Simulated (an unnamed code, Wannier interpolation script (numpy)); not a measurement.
# Strain and the Hall conductivities of AgAu, part 2 of 2

How sensitive is the Hall response of AgAu to the lattice?

unnamed code; PBE, plane waves, spinors with spin–orbit coupling; Wannier interpolation.

So far. Step 3 (The Wannier set): The run wrote the overlaps, projections and energies for the next step. Step 5 (Self-consistent run, the unnamed code): The run, held to time reversal, converged; its Fermi energy lies at 16.92 eV on this program's zero.

## Step 8: The state with spin–orbit coupling, the unnamed code

Level of this step: PBE plane-wave DFT on spinors with spin-orbit coupling, PAW potentials (unnamed code).

The cell is changed (axial strain +0.040, counted from the unstrained cell), and the chain is run anew.

The cell differs from the one that the last finished run ended in (a 2.993 → 2.878 Å, b 2.993 → 2.878 Å, c 4.789 → 4.885 Å).

input.yaml reads:

```yaml
crystal:
  lattice:
    - [2.87816764, 0.0, 0.0]
    - [-1.43908382, 2.4925663, 0.0]
    - [0.0, 0.0, 4.88478125]
  atoms:
    - { symbol: Ag, position: [0.0, 0.0, 0.5] }
    - { symbol: Au, position: [0.66666667, 0.33333333, 0.0] }
kpoints:
  mp_grid: { grid: [8, 8, 5] }
  band_path:
    path:
      - [0.0, 0.0, 0.0]
      - [0.4999999994, 7.0e-10, 0.0]
      - [0.333333333, 0.3333333344, 0.0]
      - [0.0, 0.0, 0.0]
      - [0.0, 0.0, 0.5]
      - [0.4999999994, 7.0e-10, 0.5]
    npoints: 15
scf:
  occupations: { method: fermi_dirac, width: 0.05 }
  n_extra_bands: 16
  max_iter: 120
hamiltonian:
  xc: pbe
magnetization:
  noncollinear: true
  spin_orbit: true
output:
  write_bands: true
  eigenvalues: true
checkpoint:
  write: ck
```

Started as:

```sh
$ dft run input.yaml --threads 4 --pin off --max-ram 9216MiB --backend cpu --events-out ev --progress --plain --runs-dir out
```

Numbers of over 12 decimals in the logs are rounded to 6 here.

The program printed:

```text
[...]
Crystal: 2 atoms, lattice volume = 35.044 Å³
Basis set: ecut = 420 eV, 701 PW (Γ)
Bands: 54, of which v1, the nominal top of the filled ones, is band 38 counted from 1 (37 counted from 0)
Symmetry: 12 space group operations + 12 with time reversal
[...]
k-points: 30 of 320 (time reversal used)
Projection manifold: j_resolved (fully-relativistic pseudo-atomic orbitals)
[...]
k-point 0: bands = [... 34 lower, 15.5444, 15.5444, 16.2108, 16.2108, 17.4109, 17.4109, 21.1064, 21.1064, ... 12 higher]
  k-point 1: bands = [... 34 lower, 15.3988, 15.3988, 16.0906, 16.0906, 16.1394, 16.2115, 23.1065, 23.1065, ... 12 higher]
  k-point 2: bands = [... 34 lower, 15.1207, 15.1207, 15.5855, 15.5855, 16.0745, 16.1287, 26.5452, 26.5452, ... 12 higher]
  k-point 29: bands = [... 34 lower, 16.0102, 16.1100, 21.0528, 21.1220, 21.5828, 21.8181, 22.4823, 22.7704, ... 12 higher]
[key lines of the parts left out:]
SCF converged after 9 iterations
Magnetization: |M| = 0.0000 μB,  M = (+0.0000, +0.0000, +0.0000) μB
Free energy (F): -20779.712533 eV
Fermi energy:    18.343842 eV
```

Elapsed: 4.5 s, on 4 threads of AMD EPYC 9R14 (Zen 4), shared host; peak memory 0.57 GiB; 17 s of CPU time.

Read from the output:

```yaml
fermi_energy: 18.34 eV
```

The run, held to time reversal, converged; its Fermi energy lies at 18.34 eV on this program's zero.

## Step 9: Wannier functions

The Wannier step is made anew for this run.

Trial orbitals: Ag 5s, Ag 5p, Ag 4d, Au 6s, Au 6p and Au 5d (36 spinor functions). The windows are counted from the Fermi energy of the run before: outer to 36.9 eV above it, frozen to 3.0 eV.

input.yaml, the sections that differ from step 8:

```yaml
kpoints:
  mp_grid: { grid: [8, 8, 5] }
checkpoint:
  read: ck
output:
  wannier:
    kmesh: [6, 6, 3]
    projections:
      - { species: Ag, l: s, shell: 5 }
      - { species: Ag, l: p, shell: 5 }
      - { species: Ag, l: d, shell: 4 }
      - { species: Au, l: s, shell: 6 }
      - { species: Au, l: p, shell: 6 }
      - { species: Au, l: d, shell: 5 }
    seedname: w
    disentanglement: { window: [9.4, 55.22], frozen_window: [9.4, 21.34] }
# crystal, scf, hamiltonian, magnetization: as in step 8
```

The program printed:

```text
[...]
Crystal: 2 atoms, lattice volume = 35.044 Å³
Basis set: ecut = 420 eV, 701 PW (Γ)
Bands: 54, of which v1, the nominal top of the filled ones, is band 38 counted from 1 (37 counted from 0)
Symmetry: 12 space group operations + 12 with time reversal
[...]
k-points: 30 of 320 (time reversal used)
Projection manifold: j_resolved (fully-relativistic pseudo-atomic orbitals)
[...]
k-point 0: bands = [... 34 lower, 15.5443, 15.5443, 16.2108, 16.2108, 17.4109, 17.4109, 21.1064, 21.1064, ... 12 higher]
  k-point 1: bands = [... 34 lower, 15.3988, 15.3988, 16.0905, 16.0905, 16.1393, 16.2115, 23.1065, 23.1065, ... 12 higher]
  k-point 2: bands = [... 34 lower, 15.1207, 15.1207, 15.5854, 15.5854, 16.0745, 16.1287, 26.5452, 26.5452, ... 12 higher]
  k-point 29: bands = [... 34 lower, 16.0102, 16.1100, 21.0528, 21.1220, 21.5828, 21.8180, 22.4823, 22.7704, ... 12 higher]
[key lines of the parts left out:]
SCF converged after 3 iterations
Magnetization: |M| = 0.0000 μB,  M = (+0.0000, +0.0000, +0.0000) μB
Free energy (F): -20779.712533 eV
Fermi energy:    18.343815 eV
```

The job ended after 14 s (4 threads; peak memory 0.99 GiB).

The run wrote the overlaps, projections and energies for the next step.

## Step 10: Berry-phase sums

The script again builds its own model from the overlaps and sums it.

berry.in reads:

```
seed = w
model = projections
fermi_energy = 18.34384
temperature = 300
threads = 4
electrons = 22
meshes = 24 24 12  54 54 27  84 84 42
reduce_mesh = true
outer_window = 9.4 55.14
frozen_window = 9.4 21.34
subspace_iterations = 15
spread_steps = 150
start = atomic
broadening = 0.2
plane = -0.5 -0.0 -0.5  1 0 0  0 0 1
plane_points = 61
node_window = 0.2
node_mesh = 14
bands_file = bands.tsv
path = 0 0 0  0.5 7e-10 0  0.33333333 0.33333333 0  0 0 0  0 0 0.5  0.5 7e-10 0.5
check_window = 1.5
```

Started as:

```sh
$ python berry.py berry.in
```

The program printed:

```text
Wannier interpolation of Berry-phase quantities

 bands 87, functions 36, k-points 108 (6 6 3), neighbours 8
 states in the outer window: 66 to 70; frozen: 22 to 26
 subspace: Omega_I = 27.0996 A^2 after 15 iterations; least singular value of the projections 9.14e-02; spread descent 150 steps; share on the trial orbitals 0.9906
 total spread 35.0434 A^2
   n      centre (A)                     spread (A^2)
   1   -0.3597   -0.5175    2.1973     1.0924
   2    0.3413   -0.5050    2.7082     1.0712
   3   -0.0293   -0.3221    2.9407     1.0333
   4    0.0493   -0.3405    1.9437     1.0618
   5    0.6257   -0.3029    2.2940     1.1238
   6   -0.6320   -0.2949    2.5860     1.1154
[...]
sums are averaged over 24 operations of the point group (12 with time reversal)
 Fermi level of the model for 22 electrons at 300 K: 18.3457 eV (+2 meV from the typed one)

 bands on the path within 1.5 eV of the Fermi level: miss against the run's own, r.m.s. 27.0 meV, largest 94 meV (164 levels)
 model ready after 24 s

 anomalous Hall conductivity at the Fermi level (S/cm)
   mesh            T = 0: yz          zx          xy    |  T: yz          zx          xy       seconds   points summed
   24   24   12          0.0         0.0         0.0  |         0.0         0.0         0.0       3.4      6912
   54   54   27          0.0         0.0         0.0  |         0.0         0.0         0.0       3.2      6480
   84   84   42          0.0         0.0         0.0  |         0.0         0.0         0.0      10.2     20736
 mesh 24 24 12: spin Hall z:xy x:yz y:zx     279.4     537.6     137.7; orbital    -999.8    -842.8    -905.7; Nernst   0.000   0.000   0.000
 mesh 54 54 27: spin Hall z:xy x:yz y:zx     225.8     460.4     168.7; orbital   -1007.1    -872.4    -908.1; Nernst   0.000   0.000   0.000
 mesh 84 84 42: spin Hall z:xy x:yz y:zx     240.2     497.3     160.3; orbital   -1004.5    -862.5    -907.5; Nernst   0.000   0.000   0.000
 largest part removed by the averaging on the shifted mesh 24 24 12 (noise of model and mesh): ahc 5, shc 127, ohc 34

 at the Fermi level, T = 300 K: states below 21.997, density of states 0.574 /eV a cell
[...]
plasma energies xx yy zz (eV):    8.496    8.496    8.029
[...]
spin Hall conductivity ((hbar/e) S/cm); rows current, columns field
   x         0.0        0.0        0.0
             0.0        0.0      497.3
             0.0     -160.3        0.0
   y         0.0        0.0     -497.3
             0.0        0.0        0.0
           160.3        0.0        0.0
   z         0.0      240.2        0.0
          -240.2        0.0        0.0
             0.0        0.0        0.0
 orbital (atom-centred) Hall conductivity ((hbar/e) S/cm); rows current, columns field
   x         0.0        0.0        0.0
             0.0        0.0     -862.5
             0.0      907.5        0.0
   y         0.0        0.0      862.5
             0.0        0.0        0.0
          -907.5        0.0        0.0
   z         0.0    -1004.5        0.0
          1004.5        0.0        0.0
             0.0        0.0        0.0
[...]
curvature map on 61 x 61 points: largest |Omega| x y z (A^2)      221.7      148.7      181.9

 touching points of neighbouring bands within 0.2 eV: 0 found (1 s; the search isn't exhaustive)
    k (fractional)              lower band  E-EF (eV)  Chern number

 done after 46 s
```

Run time: 46 s. Hardware: 4 threads; peak memory 0.54 GiB; 1.7 min of CPU time.

The model follows the run's bands within 1.5 eV of the Fermi energy to 27 meV r.m.s. and 94 meV at worst, inside the 50 and 400 meV that were set as limits.

On the meshes from coarse to fine the spin Hall component z:xy at 300 K reads 279, 226 and 240 (hbar/e) S/cm. The last step changes it by about 6 %.

## Step 11: What came out

```json
{"comparison": "none obtained"}
```

In words: Fewer than two runs gave values that stand (unstrained: the model missed its limits and volume strain +0.060: the model missed its limits), so the series gives no comparison.

[Logs and program files are shortened in this print: banners, set-up blocks, solver, clock and traceback lines can be left out without a mark of their own.]

[Logs are printed without paths, hosts, clocks, repeated set-up lines and the standing remarks that a program may print on its own settings, such as how far it seeks lower states.]

[Hosts, paths, dates, database ids (printed as entryN), source tags and the programs' standing remarks are cut or masked in the printed files.]

[Where a cell is said to come from a database of computed structures, the database is the Materials Project.]

[Lattice constants of own cells that a recipe calls measured were typed without a cited source.]
